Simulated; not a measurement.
**Sr_Al (−1) in a 72-atom cell of AlN (P6_3mc)**

One charge state (−1) of a substitutional impurity in AlN (P6_3mc), run in a cell of 72 host atoms with 1 Al taken out and 1 Sr put in.

Program: an electronic-structure code. Level of theory: plane-wave PAW DFT, r2SCAN; relaxation and single points of a defect supercell at fixed charge in a uniform background. Results are calculated unless marked as measured.

### Step 1. The structure

The cell holds 72 atoms: 35 Al, 36 N and 1 Sr. Its edges and angles: a = 9.320 Å, b = 9.320 Å, c = 9.956 Å, α = 90.0°, β = 90.0°, γ = 120.0°. It derives from AlN (space group P6_3mc). Nearest the centre at fractional (0.444, 0.556, 0.500): Sr34 at 0.00 Å, N11 at 1.89 Å, N43 at 1.89 Å, N35 at 1.89 Å, N40 at 1.90 Å, Al9 at 3.07 Å, Al13 at 3.07 Å, Al41 at 3.07 Å. The cell carries charge −1.

Structure file:

```xyz
72
Lattice="9.3196 0.0000 0.0000 -4.6598 8.0710 0.0000 0.0000 0.0000 9.9565" Properties=species:S:1:pos:R:3 pbc="T T T"
Al    1.5533    0.8968    2.4852
Al    0.0000    1.7936    4.9743
N     1.5533    0.8968    4.3848
N     0.0000    1.7936    1.8957
Al    1.5533    0.8968    7.4634
Al    0.0000    1.7936    9.9525
N     1.5533    0.8968    9.3631
N     0.0000    1.7936    6.8739
Al    0.0000    3.5871    2.4852
Al   -1.5533    4.4839    4.9743
N     0.0000    3.5871    4.3848
N    -1.5533    4.4839    1.8957
Al    0.0000    3.5871    7.4634
Al   -1.5533    4.4839    9.9525
N     0.0000    3.5871    9.3631
N    -1.5533    4.4839    6.8739
Al   -1.5533    6.2774    2.4852
Al   -3.1065    7.1742    4.9743
N    -1.5533    6.2774    4.3848
N    -3.1065    7.1742    1.8957
Al   -1.5533    6.2774    7.4634
Al   -3.1065    7.1742    9.9525
N    -1.5533    6.2774    9.3631
N    -3.1065    7.1742    6.8739
Al    4.6598    0.8968    2.4852
Al    3.1065    1.7936    4.9743
N     4.6598    0.8968    4.3848
N     3.1065    1.7936    1.8957
Al    4.6598    0.8968    7.4634
Al    3.1065    1.7936    9.9525
N     4.6598    0.8968    9.3631
N     3.1065    1.7936    6.8739
Al    3.1065    3.5871    2.4852
Sr    1.5533    4.4839    4.9743
N     3.1065    3.5871    4.3848
N     1.5533    4.4839    1.8957
Al    3.1065    3.5871    7.4634
Al    1.5533    4.4839    9.9525
N     3.1065    3.5871    9.3631
N     1.5533    4.4839    6.8739
Al    1.5533    6.2774    2.4852
Al    0.0000    7.1742    4.9743
N     1.5533    6.2774    4.3848
N     0.0000    7.1742    1.8957
Al    1.5533    6.2774    7.4634
Al    0.0000    7.1742    9.9525
N     1.5533    6.2774    9.3631
N     0.0000    7.1742    6.8739
Al    7.7663    0.8968    2.4852
Al    6.2130    1.7936    4.9743
N     7.7663    0.8968    4.3848
N     6.2130    1.7936    1.8957
Al    7.7663    0.8968    7.4634
Al    6.2130    1.7936    9.9525
N     7.7663    0.8968    9.3631
N     6.2130    1.7936    6.8739
Al    6.2130    3.5871    2.4852
Al    4.6598    4.4839    4.9743
N     6.2130    3.5871    4.3848
N     4.6598    4.4839    1.8957
Al    6.2130    3.5871    7.4634
Al    4.6598    4.4839    9.9525
N     6.2130    3.5871    9.3631
N     4.6598    4.4839    6.8739
Al    4.6598    6.2774    2.4852
Al    3.1065    7.1742    4.9743
N     4.6598    6.2774    4.3848
N     3.1065    7.1742    1.8957
Al    4.6598    6.2774    7.4634
Al    3.1065    7.1742    9.9525
N     4.6598    6.2774    9.3631
N     3.1065    7.1742    6.8739
```

The host's dielectric constants go in as inputs: (4.49, 4.49, 4.72) for the electrons alone, (8.15, 8.15, 9.65) with the ions, computed on the host (DFPT, PBEsol, on the r2SCAN cell), and a cell off the functional's own equilibrium shifts the ionic part.

The cell's shortest repeat is 9.3 Å.

### Step 2. Relaxation, r2SCAN

Random displacements of about 0.05 Å break the site symmetry at the start, so that the relaxation can reach a distorted minimum if there is one. Forces are taken at one point at (¼, ¼, ¼). The cell holds 1 electron more than the neutral one, with a uniform background that keeps it neutral on the whole.

The input, qm1.relax/input.yaml:

```yaml
crystal:
  lattice:
    - [9.31956554, 9.0e-08, 0.0]
    - [-4.65978284, 8.07098046, 0.0]
    - [0.0, 0.0, 9.95647772]
  atoms:
    - { symbol: Al, position: [0.22222222, 0.11111111, 0.24960167] }
    - { symbol: Al, position: [0.11111111, 0.22222222, 0.49960167] }
    - { symbol: "N", position: [0.22222222, 0.11111111, 0.44039833] }
    - { symbol: "N", position: [0.11111111, 0.22222222, 0.19039833] }
    - { symbol: Al, position: [0.22222222, 0.11111111, 0.74960167] }
    - { symbol: Al, position: [0.11111111, 0.22222222, 0.99960167] }
    - { symbol: "N", position: [0.22222222, 0.11111111, 0.94039833] }
    - { symbol: "N", position: [0.11111111, 0.22222222, 0.69039833] }
    - { symbol: Al, position: [0.22222222, 0.44444444, 0.24960167] }
    - { symbol: Al, position: [0.11111111, 0.55555556, 0.49960167] }
    - { symbol: "N", position: [0.22222222, 0.44444444, 0.44039833] }
    - { symbol: "N", position: [0.11111111, 0.55555556, 0.19039833] }
    - { symbol: Al, position: [0.22222222, 0.44444444, 0.74960167] }
    - { symbol: Al, position: [0.11111111, 0.55555556, 0.99960167] }
    - { symbol: "N", position: [0.22222222, 0.44444444, 0.94039833] }
    - { symbol: "N", position: [0.11111111, 0.55555556, 0.69039833] }
    - { symbol: Al, position: [0.22222222, 0.77777778, 0.24960167] }
    - { symbol: Al, position: [0.11111111, 0.88888889, 0.49960167] }
    - { symbol: "N", position: [0.22222222, 0.77777778, 0.44039833] }
    - { symbol: "N", position: [0.11111111, 0.88888889, 0.19039833] }
    - { symbol: Al, position: [0.22222222, 0.77777778, 0.74960167] }
    - { symbol: Al, position: [0.11111111, 0.88888889, 0.99960167] }
    - { symbol: "N", position: [0.22222222, 0.77777778, 0.94039833] }
    - { symbol: "N", position: [0.11111111, 0.88888889, 0.69039833] }
    - { symbol: Al, position: [0.55555556, 0.11111111, 0.24960167] }
    - { symbol: Al, position: [0.44444444, 0.22222222, 0.49960167] }
    - { symbol: "N", position: [0.55555556, 0.11111111, 0.44039833] }
    - { symbol: "N", position: [0.44444444, 0.22222222, 0.19039833] }
    - { symbol: Al, position: [0.55555556, 0.11111111, 0.74960167] }
    - { symbol: Al, position: [0.44444444, 0.22222222, 0.99960167] }
    - { symbol: "N", position: [0.55555556, 0.11111111, 0.94039833] }
    - { symbol: "N", position: [0.44444444, 0.22222222, 0.69039833] }
    - { symbol: Al, position: [0.55555556, 0.44444444, 0.24960167] }
    - { symbol: Sr, position: [0.44444444, 0.55555556, 0.49960167] }
    - { symbol: "N", position: [0.55555556, 0.44444444, 0.44039833] }
    - { symbol: "N", position: [0.44444444, 0.55555556, 0.19039833] }
    - { symbol: Al, position: [0.55555556, 0.44444444, 0.74960167] }
    - { symbol: Al, position: [0.44444444, 0.55555556, 0.99960167] }
    - { symbol: "N", position: [0.55555556, 0.44444444, 0.94039833] }
    - { symbol: "N", position: [0.44444444, 0.55555556, 0.69039833] }
    - { symbol: Al, position: [0.55555556, 0.77777778, 0.24960167] }
    - { symbol: Al, position: [0.44444444, 0.88888889, 0.49960167] }
    - { symbol: "N", position: [0.55555556, 0.77777778, 0.44039833] }
    - { symbol: "N", position: [0.44444444, 0.88888889, 0.19039833] }
    - { symbol: Al, position: [0.55555556, 0.77777778, 0.74960167] }
    - { symbol: Al, position: [0.44444444, 0.88888889, 0.99960167] }
    - { symbol: "N", position: [0.55555556, 0.77777778, 0.94039833] }
    - { symbol: "N", position: [0.44444444, 0.88888889, 0.69039833] }
    - { symbol: Al, position: [0.88888889, 0.11111111, 0.24960167] }
    - { symbol: Al, position: [0.77777778, 0.22222222, 0.49960167] }
    - { symbol: "N", position: [0.88888889, 0.11111111, 0.44039833] }
    - { symbol: "N", position: [0.77777778, 0.22222222, 0.19039833] }
    - { symbol: Al, position: [0.88888889, 0.11111111, 0.74960167] }
    - { symbol: Al, position: [0.77777778, 0.22222222, 0.99960167] }
    - { symbol: "N", position: [0.88888889, 0.11111111, 0.94039833] }
    - { symbol: "N", position: [0.77777778, 0.22222222, 0.69039833] }
    - { symbol: Al, position: [0.88888889, 0.44444444, 0.24960167] }
    - { symbol: Al, position: [0.77777778, 0.55555556, 0.49960167] }
    - { symbol: "N", position: [0.88888889, 0.44444444, 0.44039833] }
    - { symbol: "N", position: [0.77777778, 0.55555556, 0.19039833] }
    - { symbol: Al, position: [0.88888889, 0.44444444, 0.74960167] }
    - { symbol: Al, position: [0.77777778, 0.55555556, 0.99960167] }
    - { symbol: "N", position: [0.88888889, 0.44444444, 0.94039833] }
    - { symbol: "N", position: [0.77777778, 0.55555556, 0.69039833] }
    - { symbol: Al, position: [0.88888889, 0.77777778, 0.24960167] }
    - { symbol: Al, position: [0.77777778, 0.88888889, 0.49960167] }
    - { symbol: "N", position: [0.88888889, 0.77777778, 0.44039833] }
    - { symbol: "N", position: [0.77777778, 0.88888889, 0.19039833] }
    - { symbol: Al, position: [0.88888889, 0.77777778, 0.74960167] }
    - { symbol: Al, position: [0.77777778, 0.88888889, 0.99960167] }
    - { symbol: "N", position: [0.88888889, 0.77777778, 0.94039833] }
    - { symbol: "N", position: [0.77777778, 0.88888889, 0.69039833] }
  host:
    repeats: [3, 3, 2]
    atoms:
      - { symbol: Al, position: [0.66666667, 0.33333333, 0.49920333] }
      - { symbol: Al, position: [0.33333333, 0.66666667, 0.99920333] }
      - { symbol: "N", position: [0.66666667, 0.33333333, 0.88079667] }
      - { symbol: "N", position: [0.33333333, 0.66666667, 0.38079667] }
total_charge: -1
basis:
  ecutwfc: 500
  xc_grid: 2
hamiltonian:
  xc: r2scan
  pseudopotentials: { kind: paw, paw: { folder: soft_1 } }
kpoints:
  mp_grid: { grid: [1, 1, 1], shift: [0.25, 0.25, 0.25] }
scf:
  occupations: { method: fixed }
  max_iter: 100
output:
  forces: true
  charged_corrections:
    epsilon: [4.49, 4.49, 4.72]
    static_epsilon: [8.15, 8.15, 9.65]
    defect_position: [0.444444, 0.555556, 0.499602]
relax:
  f_tol: 0.02
  max_steps: 80
  random_displacement: { amplitude: 0.05, seed: 179 }
checkpoint:
  write: "../qm1.relax.run"
  compress: false
  write_wavefunctions: true
  write_every: 100000
```

Launch:

```bash
dft run input.yaml --threads 4 --pin off --max-ram 7536MiB --backend cpu --events-out ev --progress --plain --runs-dir out
```

Numbers of over 12 decimals in the logs are rounded to 6 here.

Log:

```text
[... repeated set-up lines and file paths are left out, and long positions are rounded to six places ...]
Engine: dft, aarch64-unknown-linux-gnu
Pseudopotentials: kind: paw
Pseudopotential: Al, paw, valence charge 3, recommended cutoff 500 eV (meta_gga), soft_1/Al.paw
Pseudopotential: N, paw, valence charge 5, recommended cutoff 500 eV (meta_gga), soft_1/N.paw
Pseudopotential: Sr, paw, valence charge 10, recommended cutoff 500 eV (meta_gga), soft_1/Sr.paw
Functional definition: r2SCAN
  parameter k0 = 0.174
  parameter k1 = 0.065
  parameter a1 = 4.9479
  exchange = r2scan_x(k0 = k0, k1 = k1, a1 = a1)
  correlation = r2scan_c
Crystal: 72 atoms, lattice volume = 748.907 Å³
Basis set: ecut = 500 eV, 18913 PW (Γ), exchange–correlation on 144×144×150 points (8 copies of the dense FFT grid, shifted against one another)
Bands: 220, of which v1, the nominal top of the filled ones, is band 148 counted from 1 (147 counted from 0)
Symmetry: 1 space group operations
k-points: 1
Non-local potential: Al, projectors of the file, l = 0: 2, l = 1: 2, l = 2: 1
Non-local potential: N, projectors of the file, l = 0: 2, l = 1: 2, l = 2: 1
Non-local potential: Sr, projectors of the file, l = 0: 3, l = 1: 2, l = 2: 2
PAW form: soft (Blöchl's): semilocal exchange-correlation on the pseudo side does not see the compensation charge
PAW frozen core: Al, regenerated for the run's functional (the file was generated under x = pbe(κ = 0.804, μ = 0.219515), c = pbe(β = 0.066725))
PAW frozen core: N, regenerated for the run's functional (the file was generated under x = pbe(κ = 0.804, μ = 0.219515), c = pbe(β = 0.066725))
PAW frozen core: Sr, regenerated for the run's functional (the file was generated under x = pbe(κ = 0.804, μ = 0.219515), c = pbe(β = 0.066725))
PAW one-centre angular grid: Al, 302 points (default); XC on 160 Gauss nodes
PAW one-centre angular grid: N, 302 points (default); XC on 160 Gauss nodes
PAW one-centre angular grid: Sr, 302 points (default); XC on 160 Gauss nodes
Initial density: superposition of atomic densities (chi_scale 0.1, normalization cell, long waves kept (reshape's long-wave potential 0.27 eV rms))
Initial wavefunctions: pseudopotential atomic-orbital guess
Functional: x = r2scan, c = r2scan; τ floored in thin density (d = 2e-4 eV/Å³)
SCF iter   1: F=—  HF=-36461.179990 eV  |F-HF|=—  |Δ(HF+E_count)|=         —  Δρ=1.34e-1  dr2=1.85e2  dr2_τ=2.02e1  ethr=3.10e-3  ⟨swp⟩=6.0  Hψ=877  notcnv=0  defer=69
preconditioner: auto → Resta (q_TF=auto, 2.337 Å⁻¹)  ε∞=3.3  [insulator: Δε(μ)=5.806 eV  Ē_g=15.371 eV  n_scr=162 (ndim 8)  ℏωp=23.3 eV  f_vac=0.000  ε∞_Penn≈3.3]
SCF iter   2: F=—  HF=-36415.135812 eV  |F-HF|=—  |Δ(HF+E_count)|=    4.60e1  Δρ=4.78e-2  dr2=1.67e1  dr2_τ=3.57e0  ethr=3.10e-3  ⟨swp⟩=4.0  Hψ=405  notcnv=0  defer=70
SCF iter   3: F=—  HF=-36417.370705 eV  |F-HF|=—  |Δ(HF+E_count)|=    2.23e0  Δρ=2.33e-2  dr2=2.96e0  dr2_τ=1.92e-1  ethr=3.10e-3  ⟨swp⟩=2.0  Hψ=348  notcnv=0  defer=69
SCF iter   4: F=—  HF=-36417.575529 eV  |F-HF|=—  |Δ(HF+E_count)|=   2.05e-1  Δρ=3.68e-3  dr2=6.80e-2  dr2_τ=1.70e-2  ethr=1.00e-3  ⟨swp⟩=3.0  Hψ=384  notcnv=0  defer=66
SCF iter   5: F=—  HF=-36417.589606 eV  |F-HF|=—  |Δ(HF+E_count)|=   1.41e-2  Δρ=1.40e-3  dr2=1.46e-2  dr2_τ=2.51e-3  ethr=2.30e-5  ⟨swp⟩=3.0  Hψ=307  notcnv=0  defer=70
SCF iter   6: F=—  HF=-36417.587808 eV  |F-HF|=—  |Δ(HF+E_count)|=   1.80e-3  Δρ=3.89e-4  dr2=8.91e-4  dr2_τ=1.12e-4  ethr=4.94e-6  ⟨swp⟩=2.0  Hψ=305  notcnv=0  defer=70
SCF iter   7: F=—  HF=-36417.587493 eV  |F-HF|=—  |Δ(HF+E_count)|=   3.15e-4  Δρ=9.38e-5  dr2=6.26e-5  dr2_τ=7.44e-6  ethr=3.01e-7  ⟨swp⟩=2.0  Hψ=366  notcnv=0  defer=70
SCF iter   8: F=-36417.587494 eV  HF=-36417.587498 eV  |F-HF|=4.08e-6  |Δ(HF+E_count)|=   5.16e-6  Δρ=3.39e-5  dr2=7.75e-6  dr2_τ=1.41e-6  ethr=3.38e-9  ⟨swp⟩=5.0  Hψ=672  notcnv=0
SCF 1 converged in 8 iterations: F = -36417.587494 eV  dr2 = 7.75e-6
  greatest PAW one-centre occupation: 0.992 electrons in one spin orbital (limit 2), on the Sr atom at site 33 (counted from 0), in its partial waves of l = 0
relax step   1: F+E_penalty+E_count = -36417.58749366 eV  Δ(F+E_penalty+E_count) = +0.000e0 eV  max|allowed force component| = 1.339e1 eV/Å  Δτ_max = 0.0000 Å  (8 SCF iters, dr2 threshold 1.00e-5 eV, accepted)
[... the SCF cycles and remarks between the steps are left out from here to the last step ...]
relax step   2: F+E_penalty+E_count = -36424.35494099 eV  Δ(F+E_penalty+E_count) = -6.767e0 eV  max|allowed force component| = 5.110e0 eV/Å  Δτ_max = 0.1949 Å  (6 SCF iters, dr2 threshold 1.00e-4 eV, accepted)
relax step   3: F+E_penalty+E_count = -36426.59650237 eV  Δ(F+E_penalty+E_count) = -2.242e0 eV  max|allowed force component| = 6.132e-1 eV/Å  Δτ_max = 0.1958 Å  (6 SCF iters, dr2 threshold 1.00e-4 eV, accepted)
relax step   4: F+E_penalty+E_count = -36426.50126441 eV  Δ(F+E_penalty+E_count) = +9.524e-2 eV  max|allowed force component| = 1.806e0 eV/Å  Δτ_max = 0.1589 Å  (6 SCF iters, dr2 threshold 2.35e-5 eV, rejected (line search))
relax step   5: F+E_penalty+E_count = -36426.70550238 eV  Δ(F+E_penalty+E_count) = -1.090e-1 eV  max|allowed force component| = 1.097e-1 eV/Å  Δτ_max = 0.0776 Å  (8 SCF iters, accepted)
relax step   6: F+E_penalty+E_count = -36426.71231550 eV  Δ(F+E_penalty+E_count) = -6.813e-3 eV  max|allowed force component| = 2.317e-1 eV/Å  Δτ_max = 0.0760 Å  (7 SCF iters, dr2 threshold 7.53e-7 eV, accepted)
relax step   7: F+E_penalty+E_count = -36426.71330815 eV  Δ(F+E_penalty+E_count) = -9.926e-4 eV  max|allowed force component| = 2.063e-1 eV/Å  Δτ_max = 0.0302 Å  (5 SCF iters, dr2 threshold 3.35e-6 eV, accepted)
relax step   8: F+E_penalty+E_count = -36426.71901114 eV  Δ(F+E_penalty+E_count) = -5.703e-3 eV  max|allowed force component| = 1.370e-2 eV/Å  Δτ_max = 0.0084 Å  (4 SCF iters, dr2 threshold 3.38e-5 eV, accepted)
iter 1 solved again at ethr=1.72e-9 eV; its pass at ethr=3.10e-3 eV (dr2=5.10e-6 eV) is discarded
SCF iter   1: F=—  HF=-36426.719011 eV  |F-HF|=—  |Δ(HF+E_count)|=         —  Δρ=2.84e-5  dr2=5.10e-6  dr2_τ=3.86e-7  ethr=1.72e-9  ⟨swp⟩=1.0  Hψ=507  notcnv=0  defer=70
SCF iter   2: F=—  HF=-36426.719012 eV  |F-HF|=—  |Δ(HF+E_count)|=   8.63e-7  Δρ=1.62e-5  dr2=1.58e-6  dr2_τ=7.95e-8  ethr=1.72e-9  ⟨swp⟩=2.0  Hψ=269  notcnv=0  defer=70
SCF iter   3: F=—  HF=-36426.719013 eV  |F-HF|=—  |Δ(HF+E_count)|=   6.75e-7  Δρ=6.05e-6  dr2=2.78e-7  dr2_τ=5.04e-8  ethr=5.33e-10  ⟨swp⟩=2.0  Hψ=269  notcnv=0  defer=70
SCF iter   4: F=-36426.719013 eV  HF=-36426.719013 eV  |F-HF|=5.38e-10  |Δ(HF+E_count)|=   9.32e-9  Δρ=1.05e-6  dr2=8.88e-9  dr2_τ=5.46e-10  ethr=3.38e-11  ⟨swp⟩=5.0  Hψ=668  notcnv=0
SCF 9 converged in 4 iterations: F = -36426.719013 eV  dr2 = 8.88e-9
relax step   9: F+E_penalty+E_count = -36426.71901254 eV  Δ(F+E_penalty+E_count) = -1.400e-6 eV  max|allowed force component| = 1.359e-2 eV/Å  Δτ_max = 0.0000 Å  (4 SCF iters, accepted)
NSCF: frozen V_eff on 1 k-points
the band table was solved once a step of the walk had ended and its energy, with any forces and stress, was formed, with the checks that follow a solve (1218 applications of the Hamiltonian). They found nothing against the state; [...]
iter 1 solved again at ethr=2.99e-12 eV; its pass at ethr=3.10e-3 eV (dr2=8.86e-9 eV) is discarded
SCF iter   1: F=—  HF=-36426.719013 eV  |F-HF|=—  |Δ(HF+E_count)|=         —  Δρ=1.05e-6  dr2=8.89e-9  dr2_τ=5.45e-10  ethr=2.99e-12  ⟨swp⟩=2.0  Hψ=611  notcnv=0
SCF iter   2: F=-36426.719013 eV  HF=-36426.719013 eV  |F-HF|=9.17e-10  |Δ(HF+E_count)|=   1.30e-9  Δρ=5.84e-7  dr2=2.79e-9  dr2_τ=9.14e-11  ethr=2.99e-12  ⟨swp⟩=3.0  Hψ=515  notcnv=0
SCF 10 converged in 2 iterations: F = -36426.719013 eV  dr2 = 2.79e-9
NSCF: frozen V_eff on 1 k-points
the band table was solved once a step of the walk had ended and its energy, with any forces and stress, was formed, with the checks that follow a solve (804 applications of the Hamiltonian). They found nothing against the state; [...]
SCF converged after 2 iterations
Free energy (F): -36426.719013 eV
Harris-Foulkes:  -36426.719013 eV  (|F-HF|=9.17e-10)
Internal energy: -36426.719013 eV  (E = F + TS)
E sigma→0 (E₀):  -36426.719013 eV
Fermi energy:    7.984329 eV
--- Per-component energies (eV) ---
  E_band       = 402.897163
  E_kinetic    = 5935.611165
  E_local      = -8158.507900  (includes V_loc(G=0)·N_el)
  E_nonlocal   = 1802.124601
  E_hartree    = 2965.046412
  E_xc         = -3616.187141
  E_vxc        = -4410.269978  (∫ρ·V_xc dr)
  E_paw        = -24021.044607  (= ΣΔE_a)
  E_vpaw       = -931.250363  (= ΣTr[D̂ρ^β])
  E_aug_tail   = 0.000326  (compensation charges beyond the density's cutoff)
  E_vtau       = 235.096358  (kinetic-family band-sum trace: ∫τ·v_τ [+ j·A + Jᵃ·Aᵃ] dr)
  E_ewald      = -11330.447716
  E_core_change = -3.314153  (= ΣΔE_core)
  E_smearing   = -0.000000  (= −TS)
  E_closure    = 0.000000  (closes the sum)
  E_deformation_potential = -17.629456  (in the stress; not in F)
  Σ components = -36426.719013   (vs F -36426.719013, Δ=0.00e0)
--- Forces (eV/Å), atoms counted from 1 ---
  atom   1  Al     0.00168127     0.00338073    -0.00354983
  atom   2  Al     0.00613986    -0.00523325    -0.00421906
  [... 6 atoms left out ...]
  atom   9  Al     0.00075532     0.00088474    -0.00866813
  [... 1 atom left out ...]
  atom  11  N      0.00010004     0.00692689     0.00335519
  [... 1 atom left out ...]
  atom  13  Al     0.00945912     0.00486572    -0.00223500
  [... 20 atoms left out ...]
  atom  34  Sr     0.00325563    -0.01338468     0.00650881
  atom  35  N     -0.00241144     0.01169073     0.00679843
  [... 1 atom left out ...]
  atom  37  Al    -0.00116556     0.00267282    -0.00239982
  [... 2 atoms left out ...]
  atom  40  N     -0.00473983    -0.00172783    -0.00825034
  atom  41  Al     0.00083496     0.00375341    -0.00733314
  [... 1 atom left out ...]
  atom  43  N      0.00486583     0.00649146     0.00092117
  [... 1 atom left out ...]
  atom  45  Al     0.00223037    -0.00423379    -0.00093107
  [... 27 atoms left out ...]
  max |Σ_I F_I| component: 2.32e-2 eV/Å
--- Charged-cell corrections in eV (Makov–Payne, q = -1.000 e, ε = [8.150, 8.150, 9.650]) ---
  F (periodic)     = -36426.719013  (uncorrected; the corrections below are reported, never added to it)
  E_corr1          = +0.262777  (monopole, q²α_M/2ε̄L, of the cell on which ε is isotropic)
  F Makov-Payne    = -36426.456235  (F + E_corr1; no measured alignment; for a localised charge, not one spread in a band: unchecked)
  no potential alignment in this run, which stands beside a crystal: run the host's input off dft write-host-input, and read the two finished runs by dft place-levels (neither reads a slab, a wire or a sheet, whose cell leaves a vacuum)
--- Band table (eV) ---
  k-point 0: bands = ["-25.0899", "-8.6254", "-8.3838", "-8.3626", [... 212 left out ...] "18.1660", "18.2049", "18.4020", "18.4992"]
--- Relaxed structure (9 steps of the walk, 8 accepted, 0 SCFs on fresh bases) ---
  F+E_penalty+E_count = -36426.71901254 eV   max|allowed force component| = 1.359e-2 eV/Å
  atoms:
    - { symbol: Al, position: [0.222449, 0.111364, 0.249500] }
    - { symbol: Al, position: [0.106466, 0.221379, 0.496775] }
    [... 6 atoms left out ...]
    - { symbol: Al, position: [0.217449, 0.442478, 0.243021] }
    [... 1 atom left out ...]
    - { symbol: N, position: [0.183316, 0.425645, 0.424413] }
    [... 1 atom left out ...]
    - { symbol: Al, position: [0.218055, 0.442772, 0.761496] }
    [... 20 atoms left out ...]
    - { symbol: Sr, position: [0.445294, 0.555473, 0.507895] }
    - { symbol: N, position: [0.575286, 0.425183, 0.424214] }
    [... 1 atom left out ...]
    - { symbol: Al, position: [0.557952, 0.442671, 0.761599] }
    [... 2 atoms left out ...]
    - { symbol: N, position: [0.444828, 0.555848, 0.742328] }
    - { symbol: Al, position: [0.558221, 0.783247, 0.243008] }
    [... 1 atom left out ...]
    - { symbol: N, position: [0.574926, 0.817335, 0.424412] }
    [... 1 atom left out ...]
    - { symbol: Al, position: [0.557835, 0.782573, 0.761487] }
    [... 27 atoms left out ...]
```

Wall time 2 min (4 threads of Arm Neoverse V1, shared host); peak memory 1.6 GiB.

(Part 1 of 2 ends here.)

[Logs are printed without paths, hosts, clocks, repeated set-up lines and the standing remarks that a program may print on its own settings, such as how far it seeks lower states.]

[Hosts, paths, dates, database ids (printed as entryN), source tags and the programs' standing remarks are cut or masked in the printed files.]

[A defect's name tells the site on which it was built; relaxed atoms can leave that site.]

[For some hosts the program warned that the k-mesh of the response run may be too coarse for force constants and the static dielectric constant; such warnings are not shown here.]
